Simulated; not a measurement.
# Angle-resolved view of bilayer C3N4, part 4 of 4

Wanted: the bands by layer, the work function or ionisation potential, and valence spectra of bilayer C3N4.

DFT, LDA, plane-wave PAW, default files, scalar-relativistic.

So far, gap on the k-mesh (eV): step 2 (the crystal that the slab is cut from) 0.665.

### 4. Bands by layer (continued)

Regions along c: top from 10.1 to 14.9 Å, middle from 8.5 to 10.1 Å. The middle region lies between layers and holds no atom.

States with weight above 0.08 nearest the zero at Γ of the zone, within the window kept, -7.7 to 6.2 eV (levels that the program groups as degenerate share a row):

```csv
E (eV),"weight, total","weight, top","weight, middle"
-2.51,1.00,0.47,0.07
-1.42,1.00,0.44,0.11
-0.92,1.00,0.47,0.06
-0.81,2.00,0.98,0.05
-0.72,2.00,0.98,0.03
-0.08,1.00,0.49,0.02
0.00,1.00,0.49,0.02
1.60,2.00,0.86,0.28
2.25,2.00,0.93,0.14
2.42,1.00,0.44,0.13
```

The largest force component on a free atom is 0.100 eV/Å. The relaxation held a dispersion term that this run leaves out, so the two needn't agree; the term doesn't enter the levels.

### 5. Density and potential on the grid

The density, the localisation function and the potential are written on the grid, to look at the bonding.

input.yaml reads:

```yaml
crystal:
  lattice:
    - [7.0473945722, -3.0e-10, 0.0]
    - [-3.5236972859, 6.1032227302, 0.0]
    - [0.0, 0.0, 18.619417]
  atoms:
    - { symbol: "N", position: [0.0, 0.0, 0.5857570472] }
    - { symbol: "N", position: [0.3287890908, 0.9987302963, 0.5874684021] }
    - { symbol: "N", position: [0.0012697037, 0.3300587945, 0.5874684021] }
    - { symbol: "N", position: [0.6699412055, 0.6712109092, 0.5874684021] }
    - { symbol: "N", position: [0.0012697037, 0.6712109092, 0.5874684021] }
    - { symbol: "N", position: [0.3287890908, 0.3300587945, 0.5874684021] }
    - { symbol: "N", position: [0.6699412055, 0.9987302963, 0.5874684021] }
    - { symbol: "N", position: [0.6666666667, 0.3333333333, 0.5872443489] }
    - { symbol: C, position: [0.1133145002, 0.8866854998, 0.5868814634] }
    - { symbol: C, position: [0.1133145002, 0.2266290004, 0.5868814634] }
    - { symbol: C, position: [0.7733709996, 0.8866854998, 0.5868814634] }
    - { symbol: C, position: [0.7853327653, 0.5706655305, 0.5873772799] }
    - { symbol: C, position: [0.4293344695, 0.2146672347, 0.5873772799] }
    - { symbol: C, position: [0.7853327653, 0.2146672347, 0.5873772799] }
    - { symbol: "N", position: [0.0, 0.0, 0.4142429528] }
    - { symbol: "N", position: [0.3287890908, 0.9987302963, 0.4125315979] }
    - { symbol: "N", position: [0.0012697037, 0.3300587945, 0.4125315979] }
    - { symbol: "N", position: [0.6699412055, 0.6712109092, 0.4125315979] }
    - { symbol: "N", position: [0.0012697037, 0.6712109092, 0.4125315979] }
    - { symbol: "N", position: [0.3287890908, 0.3300587945, 0.4125315979] }
    - { symbol: "N", position: [0.6699412055, 0.9987302963, 0.4125315979] }
    - { symbol: "N", position: [0.6666666667, 0.3333333333, 0.4127556511] }
    - { symbol: C, position: [0.1133145002, 0.8866854998, 0.4131185366] }
    - { symbol: C, position: [0.1133145002, 0.2266290004, 0.4131185366] }
    - { symbol: C, position: [0.7733709996, 0.8866854998, 0.4131185366] }
    - { symbol: C, position: [0.7853327653, 0.5706655305, 0.4126227201] }
    - { symbol: C, position: [0.4293344695, 0.2146672347, 0.4126227201] }
    - { symbol: C, position: [0.7853327653, 0.2146672347, 0.4126227201] }
kpoints:
  mp_grid: { grid: [3, 3, 1] }
scf:
  occupations: { method: fermi_dirac, width: 0.02 }
  n_extra_bands: 20
hamiltonian:
  xc: lda
  pseudopotentials: { kind: paw }
output:
  forces: true
  write_density: true
  write_potential: true
  elf: true
  volumetric_format: npy
```

Run with:

```sh
$ dft run input.yaml --threads 4 --pin off --max-ram 14336MiB --backend cpu --events-out ev --progress --plain --runs-dir out
```

Numbers of over 12 decimals in the logs are rounded to 6 here.

The log of the run:

```text
[...]
Crystal: 28 atoms, lattice volume = 800.855 Å³
Basis set: ecut = 420 eV, 15741 PW (Γ)
Bands: 84, of which v1, the nominal top of the filled ones, is band 64 counted from 1 (63 counted from 0)
Symmetry: 12 space group operations
[...]
k-points: 3 of 9 (time reversal used)
[...]
SCF iter   1: F=—  HF=-8890.939198 eV  |F-HF|=—  |Δ(HF+E_count)|=         —  Δρ=1.10e-2  dr2=1.23e0  ethr=1.77e-3  ⟨swp⟩=15.3  Hψ=1725  notcnv=0  defer=18
[...]
SCF iter   9: F=-8890.597041 eV  HF=-8890.597041 eV  |F-HF|=9.03e-9  |Δ(HF+E_count)|=   6.69e-8  Δρ=1.78e-6  dr2=2.12e-8  ethr=7.81e-11  ⟨swp⟩=26.0  Hψ=2224  notcnv=0
SCF 1 converged in 9 iterations: F = -8890.597041 eV  dr2 = 2.12e-8
[...]
SCF converged after 9 iterations
Free energy (F): -8890.597041 eV
[...]
Internal energy: -8890.597040 eV  (E = F + TS)
E sigma→0 (E₀):  -8890.597041 eV
Entropy (-TS):   -0.000000 eV (-0.000 meV/atom)
Fermi energy:    -1.232561 eV
[...]
--- Forces (eV/Å), atoms counted from 1 ---
  atom   1  N     -0.00000000     0.00000000     0.04326337
  atom   2  N     -0.00450049     0.00100106     0.04053382
  atom   3  N      0.00138330    -0.00439807     0.04053382
  atom   4  N      0.00311719     0.00339701     0.04053382
  atom   5  N     -0.00311719     0.00339701     0.04053382
  atom   6  N     -0.00138330    -0.00439807     0.04053382
  atom   7  N      0.00450049     0.00100106     0.04053382
  atom   8  N     -0.00000000     0.00000000     0.03801805
  atom   9  C     -0.06525835     0.03767692     0.03997225
  atom  10  C     -0.00000000    -0.07535385     0.03997225
  atom  11  C      0.06525835     0.03767692     0.03997225
  atom  12  C      0.00000000     0.09992239     0.03950801
  atom  13  C     -0.08653533    -0.04996120     0.03950801
  atom  14  C      0.08653533    -0.04996120     0.03950801
  atom  15  N     -0.00000000     0.00000000    -0.04326337
  atom  16  N     -0.00450049     0.00100106    -0.04053382
  atom  17  N      0.00138330    -0.00439807    -0.04053382
  atom  18  N      0.00311719     0.00339701    -0.04053382
  atom  19  N     -0.00311719     0.00339701    -0.04053382
  atom  20  N     -0.00138330    -0.00439807    -0.04053382
  atom  21  N      0.00450049     0.00100106    -0.04053382
  atom  22  N     -0.00000000     0.00000000    -0.03801805
  atom  23  C     -0.06525835     0.03767692    -0.03997225
  atom  24  C     -0.00000000    -0.07535385    -0.03997225
  atom  25  C      0.06525835     0.03767692    -0.03997225
  atom  26  C      0.00000000     0.09992239    -0.03950801
  atom  27  C     -0.08653533    -0.04996120    -0.03950801
  atom  28  C      0.08653533    -0.04996120    -0.03950801
  max |Σ_I F_I| component: 3.05e-16 eV/Å
--- Band table (eV) ---
  k-point 0: bands = [... 60 lower, -2.2280, -2.2280, -1.5872, -1.5065, 0.0980, 0.0980, 0.7477, 0.7477, ... 16 higher]
  k-point 1: bands = [... 60 lower, -2.6911, -2.5610, -1.6879, -1.6082, -0.6734, -0.0016, 0.1808, 0.7481, ... 16 higher]
  k-point 2: bands = [... 60 lower, -2.6670, -2.5446, -1.9038, -1.8182, -0.9458, -0.2909, -0.2821, 0.4821, ... 16 higher]
```

The job ended after 8.6 s (4 threads of Arm Neoverse V1, shared host; peak memory 1.1 GiB; 33 s of CPU time).

Valence density in the ca plane at fractional y = 0.000, with atoms of N within 0.2 Å of it. It is the smooth field of the valence electrons, not physical close to the nuclei.

Ten steps, logarithmic in the rise over the least value, from '0' (0.0 e/Å³) to '9' (3.6 e/Å³), each cell a mean:
```
00000000000000025898521479974100000000000000
00000000000000024776421357753100000000000000
00000000000000024676411256653100000000000000
00000000000000025787421368863100000000000000
00000000000000036998521479974100000000000000
00000000000000036998521379974100000000000000
00000000000000024786411257763100000000000000
00000000000000012444210134432000000000000000
00000000000000013565311245542000000000000000
00000000000000025897421368973100000000000000
00000000000000036998521479984100000000000000
00000000000000025898521369974100000000000000
00000000000000024676421357753100000000000000
00000000000000024676411256653100000000000000
00000000000000025787521368863100000000000000
00000000000000026999622479974100000000000000
```
Columns run along c (18.6 Å), rows up along a (7.0 Å). Atoms in or near the plane, at fractional coordinates: N at (0.59, 0.00), N at (0.59, 0.33), N at (0.59, 0.67), N at (0.41, 0.00), N at (0.41, 0.33), N at (0.41, 0.67).

ELF in the ca plane at fractional y = 0.000, with atoms of N within 0.2 Å of it. It is the smooth field of the valence electrons, not physical close to the nuclei.

Values, 9 rows by 16 columns, each cell a mean:
```
0.00 0.00 0.00 0.00 0.00 0.20 0.64 0.44 0.32 0.65 0.31 0.00 0.00 0.00 0.00 0.00
0.00 0.00 0.00 0.00 0.00 0.12 0.54 0.27 0.18 0.56 0.18 0.00 0.00 0.00 0.00 0.00
0.00 0.00 0.00 0.00 0.01 0.30 0.52 0.45 0.34 0.52 0.41 0.02 0.00 0.00 0.00 0.00
0.00 0.00 0.00 0.00 0.01 0.33 0.78 0.49 0.36 0.78 0.44 0.02 0.00 0.00 0.00 0.00
0.00 0.00 0.00 0.00 0.00 0.07 0.34 0.15 0.10 0.35 0.11 0.00 0.00 0.00 0.00 0.00
0.00 0.00 0.00 0.00 0.01 0.38 0.68 0.53 0.40 0.68 0.50 0.03 0.00 0.00 0.00 0.00
0.00 0.00 0.00 0.00 0.01 0.25 0.61 0.42 0.30 0.61 0.35 0.01 0.00 0.00 0.00 0.00
0.00 0.00 0.00 0.00 0.00 0.10 0.52 0.25 0.17 0.54 0.16 0.00 0.00 0.00 0.00 0.00
0.00 0.00 0.00 0.00 0.00 0.26 0.58 0.50 0.38 0.58 0.38 0.01 0.00 0.00 0.00 0.00
```
Columns run along c (18.6 Å), rows up along a (7.0 Å). Atoms in or near the plane, at fractional coordinates: N at (0.59, 0.00), N at (0.59, 0.33), N at (0.59, 0.67), N at (0.41, 0.00), N at (0.41, 0.33), N at (0.41, 0.67).

Electrostatic potential energy in the ca plane at fractional y = 0.000, with atoms of N within 0.2 Å of it. With pseudopotentials it is smooth inside the atoms' cores, unlike the true potential.

Ten even steps from '0' (-47 eV) to '9' (4 eV), each cell a mean:
```
99999999999999998203899960069999999999999999
99999999999999998757899986589999999999999999
99999999999999998767899986689999999999999999
99999999999999998647999985589999999999999999
99999999999999997102899960059999999999999999
99999999999999998103899960059999999999999999
99999999999999999758999996689999999999999999
99999999999999999999999999999999999999999999
99999999999999999999999999999999999999999999
99999999999999999425999983279999999999999999
99999999999999997102899950049999999999999999
99999999999999998314899972169999999999999999
99999999999999998767999986689999999999999999
99999999999999998767899986689999999999999999
99999999999999998525899973379999999999999999
99999999999999997101899950059999999999999999
```
Columns run along c (18.6 Å; values clipped at the 3rd and 97th percentile), rows up along a (7.0 Å). Atoms in or near the plane, at fractional coordinates: N at (0.59, 0.00), N at (0.59, 0.33), N at (0.59, 0.67), N at (0.41, 0.00), N at (0.41, 0.33), N at (0.41, 0.67).

### 6. Outcome

| Item | Value |
| --- | --- |
| ionisation potential | 4.88 eV |
| electron affinity (Kohn–Sham) | 4.32 eV |

The valence top of bilayer C3N4 lies 4.88 eV below the vacuum and the lowest empty level 4.32 eV. At 21.2 eV the valence spectrum has its highest listed peaks within 10.8 eV at 1.2 eV (N 2p), 3.4 eV (N 2p), 4.7 eV (N 2p), 7.2 eV (N 2p) and 8.1 eV (N 2p). At 1486.7 eV the valence spectrum has its highest listed peaks within 24.7 eV at 1.2 eV (N 2s), 3.3 eV (N 2s), 4.7 eV (N 2s), 18.5 eV (N 2s) and 20.7 eV (N 2s). The shell named is the one with most of the intensity, cross sections included, not always the one with most states there. In the main run, from 1486.7 eV towards hard X-rays the N 2s share grows by 8 points, as its cross section falls more slowly with photon energy than those of the shells it gains on. The structure comes from a computed Materials Project entry, not from a measurement. The spectra rest on a 3×3×1 mesh, so closely spaced maxima can be ripples of the mesh. The affinity uses the Kohn–Sham gap, which is too small, so the true affinity is lower and the true ionisation potential usually higher.

[Logs are printed without paths, hosts, clocks, repeated set-up lines and the standing remarks that a program may print on its own settings, such as how far it seeks lower states.]

[Hosts, paths, dates, database ids (printed as entryN), source tags and the programs' standing remarks are cut or masked in the printed files.]

[Maps of the electrostatic potential energy from the program leave out the sawtooth potential of an applied field or a dipole correction, so their vacuum need not be flat; work functions include it.]
